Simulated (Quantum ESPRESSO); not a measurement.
Computed results, one entry a study.

## SiC (Moissanite 3C): zone-centre phonons

The structure is cubic, space group F-43m (No. 216). Conventional cell: a = 4.326 Å, b = 4.326 Å, c = 4.326 Å, α = 90.00°, β = 90.00°, γ = 90.00°. Nearest to Si lie 4 C at 1.87 Å. Nearest to C lie 4 Si at 1.87 Å. Farther neighbours are not listed.

```
CELL_PARAMETERS angstrom
-2.16277 0.00000 2.16277
0.00000 2.16277 2.16277
-2.16277 2.16277 0.00000
ATOMIC_POSITIONS crystal
Si 0.00000 0.00000 0.00000
C 0.25000 0.25000 0.25000
```

| Property | Result |
| --- | --- |
| method | DFT LDA, scalar-relativistic, plane waves, PseudoDojo norm-conserving pseudopotentials |
| program | Quantum ESPRESSO 7.5 |
| settings of one run | cutoff 90 Ry, 12×12×12 k-mesh, fixed occupations, response threshold 1.00e-18, field response on, q point (0, 0, 0) |
| notes | These are harmonic frequencies at zero temperature: anharmonic shifts and linewidths and thermal expansion are left out. |
| space group after relaxation | F-43m |
| volume per atom | 10.1 Å³ |
| gap on the k-mesh | 1.31 eV |
| highest optical zone-centre mode (no LO-TO term) | 798.1 cm⁻¹ |
| highest mode moved by the LO-TO term | 973.9 cm⁻¹ |
| mean high-frequency dielectric constant | 6.88 |
| largest Born charge in size (third of the trace) | 2.72 e |
| mean static dielectric constant | 10.2 |
| imaginary optical modes at the zone centre (no q mesh in this session) | none |

At the LDA level the optical modes of SiC (Moissanite 3C) at the zone centre (no LO-TO term) lie at 798 cm⁻¹. Along the directions run, the highest mode that the macroscopic field moves lies at 974 cm⁻¹.

Wall times in the study that this comes from, which may hold more runs than are used here (LDA, SiC, 2 atoms), on shared hosts:

| program | run | k-mesh | cutoff | hardware | runs | wall time |
| --- | --- | --- | --- | --- | --- | --- |
| Quantum ESPRESSO's pw.x | SCF | 8×8×8 | 90 Ry | 4 MPI ranks of Arm Neoverse V1 | 1 | 2.8 s |
| Quantum ESPRESSO's pw.x | cell relaxation | 10×10×10 | 108 Ry | 4 MPI ranks of Arm Neoverse V1 | 1 | 24 s |
| Quantum ESPRESSO's pw.x | SCF | 12×12×12 | 90 Ry | 4 MPI ranks of Arm Neoverse V1 | 7 | 6.3 to 9.6 s each |
| Quantum ESPRESSO's ph.x | phonons by linear response | 12×12×12 | 90 Ry | 4 MPI ranks of Arm Neoverse V1 | 7 | 60 to 62 s each |
| Quantum ESPRESSO's dynmat.x | zone-centre modes, IR and Raman | 12×12×12 | 90 Ry | 1 thread of Arm Neoverse V1 | 5 | 0.45 s each |
| Quantum ESPRESSO's dynmat.x | zone-centre modes, IR and Raman (altered settings) | 12×12×12 | 90 Ry | 1 thread of Arm Neoverse V1 | 1 | 0.45 s |
| Quantum ESPRESSO's pw.x | cell relaxation | 12×12×12 | 108 Ry | 4 MPI ranks of Arm Neoverse V1 | 6 | 30 to 33 s each |

Each time is that of one step. Some steps read the files of earlier runs, which need not all be listed here.

[Host names and launcher messages were left out of these logs when they were recorded.]

[Logs are printed without paths, hosts, clocks, repeated set-up lines and the standing remarks that a program may print on its own settings, such as how far it seeks lower states.]

[Hosts, paths, dates, database ids (printed as entryN), source tags and the programs' standing remarks are cut or masked in the printed files.]
